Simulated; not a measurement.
Entries from a set of simulations; values are calculated unless marked as measured.

```xyz
20
Lattice="7.074 0.000 0.000 0.000 9.911 0.000 0.000 0.000 6.923" Properties=species:S:1:pos:R:3 pbc="T T T" subject="BaZrS3 (Pnma): the cell at rest" method="DFT PBEsol, scalar-relativistic, plane waves, PAW; PAW set soft_1" program="unnamed code" settings_of_one_run="cutoff 420 eV, 6×6×6 k-mesh, fixed occupations, PAW set soft 1" cost="4 runs, 23 s in all on 1 × NVIDIA GB200 with 16 threads of Arm Neoverse V2, shared host (the runs of this entry)" notes="Spin-orbit coupling is left out, which can matter for the heavy elements here. The PAW files were made for PBE and serve the other functionals too." space_group_after_relaxation_within_0p01_a="Pnma" lattice_constant_a="7.074 Å" lattice_constant_b="9.911 Å" lattice_constant_c="6.923 Å" volume_per_atom="24.3 Å³" gap_on_the_k_mesh="0.924 eV"
Ba    0.384    2.478    0.085
Ba    3.153    7.433    3.546
Ba    3.921    2.478    3.377
Ba    6.690    7.433    6.838
Zr    0.000    0.000    3.461
Zr    3.537    0.000    0.000
Zr    3.537    4.955    0.000
Zr    0.000    4.955    3.461
S     7.033    2.478    3.914
S     3.578    7.433    0.453
S     3.496    2.478    6.470
S     0.041    7.433    3.009
S     1.472    9.570    5.486
S     2.065    0.340    2.025
S     5.008    5.296    4.898
S     5.602    4.615    1.437
S     5.602    0.340    1.437
S     5.008    9.570    4.898
S     2.065    4.615    2.025
S     1.472    5.296    5.486
```

[Logs are printed without paths, hosts, clocks, repeated set-up lines and the standing remarks that a program may print on its own settings, such as how far it seeks lower states.]

[Hosts, paths, dates, database ids (printed as entryN), source tags and the programs' standing remarks are cut or masked in the printed files.]
